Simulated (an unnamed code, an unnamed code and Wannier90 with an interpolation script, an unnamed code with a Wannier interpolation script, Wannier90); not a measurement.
An input for Wannier90 4.0.3 (CaF2 (Fluorite)):

```
num_iter = 1200
conv_tol = 1.0e-8
conv_window = 5
dis_num_iter = 4000
dis_conv_tol = 1.0e-8
dis_mix_ratio = 0.7
write_hr = true
use_ws_distance = false
num_print_cycles = 50
! dft wannier90 interface
! projections by site (counted from 0) and shell: 0 4S, 1 2P, 2 2P
! states of the run's bands (counted from 1): 1-21
num_bands = 21
num_wann  = 7
dis_win_min = -0.21
dis_win_max = 19.14
dis_froz_min = -0.21
dis_froz_max = 9.93
guiding_centres = true

begin unit_cell_cart
Ang
      -1.9697307924000003      -2.7856199999829183           1.903345976275
       1.9697307924000003      -2.7856199999829183           1.903345976275
                      0.0     3.41636638892738e-11             3.8066919525
end unit_cell_cart

begin atoms_frac
Ca                       0.0                      0.0                      0.0
F                0.251185266              0.251185266              0.248814734
F                0.748814734              0.748814734              0.751185266
end atoms_frac

mp_grid = 12 12 12

[... the mesh's points ...]
```

```sh
OMP_NUM_THREADS=1 mpirun -n 8 wannier90.x w > wannier90.x.log
```

Estimate wall time and host memory on 8 MPI ranks of Arm Neoverse V2, shared host.

It took 41 s; on shared hardware allow 21 s to 83 s.

[Paths, hosts, dates, memory and timing lines, banners, echoed tables and standing remarks are left out of the program output.]

[Logs are printed without paths, hosts, clocks, repeated set-up lines and the standing remarks that a program may print on its own settings, such as how far it seeks lower states.]

[Runs of the session that timed out or met a known fault of the program may be left out.]

[Hosts, paths, dates, database ids (printed as entryN), source tags and the programs' standing remarks are cut or masked in the printed files.]
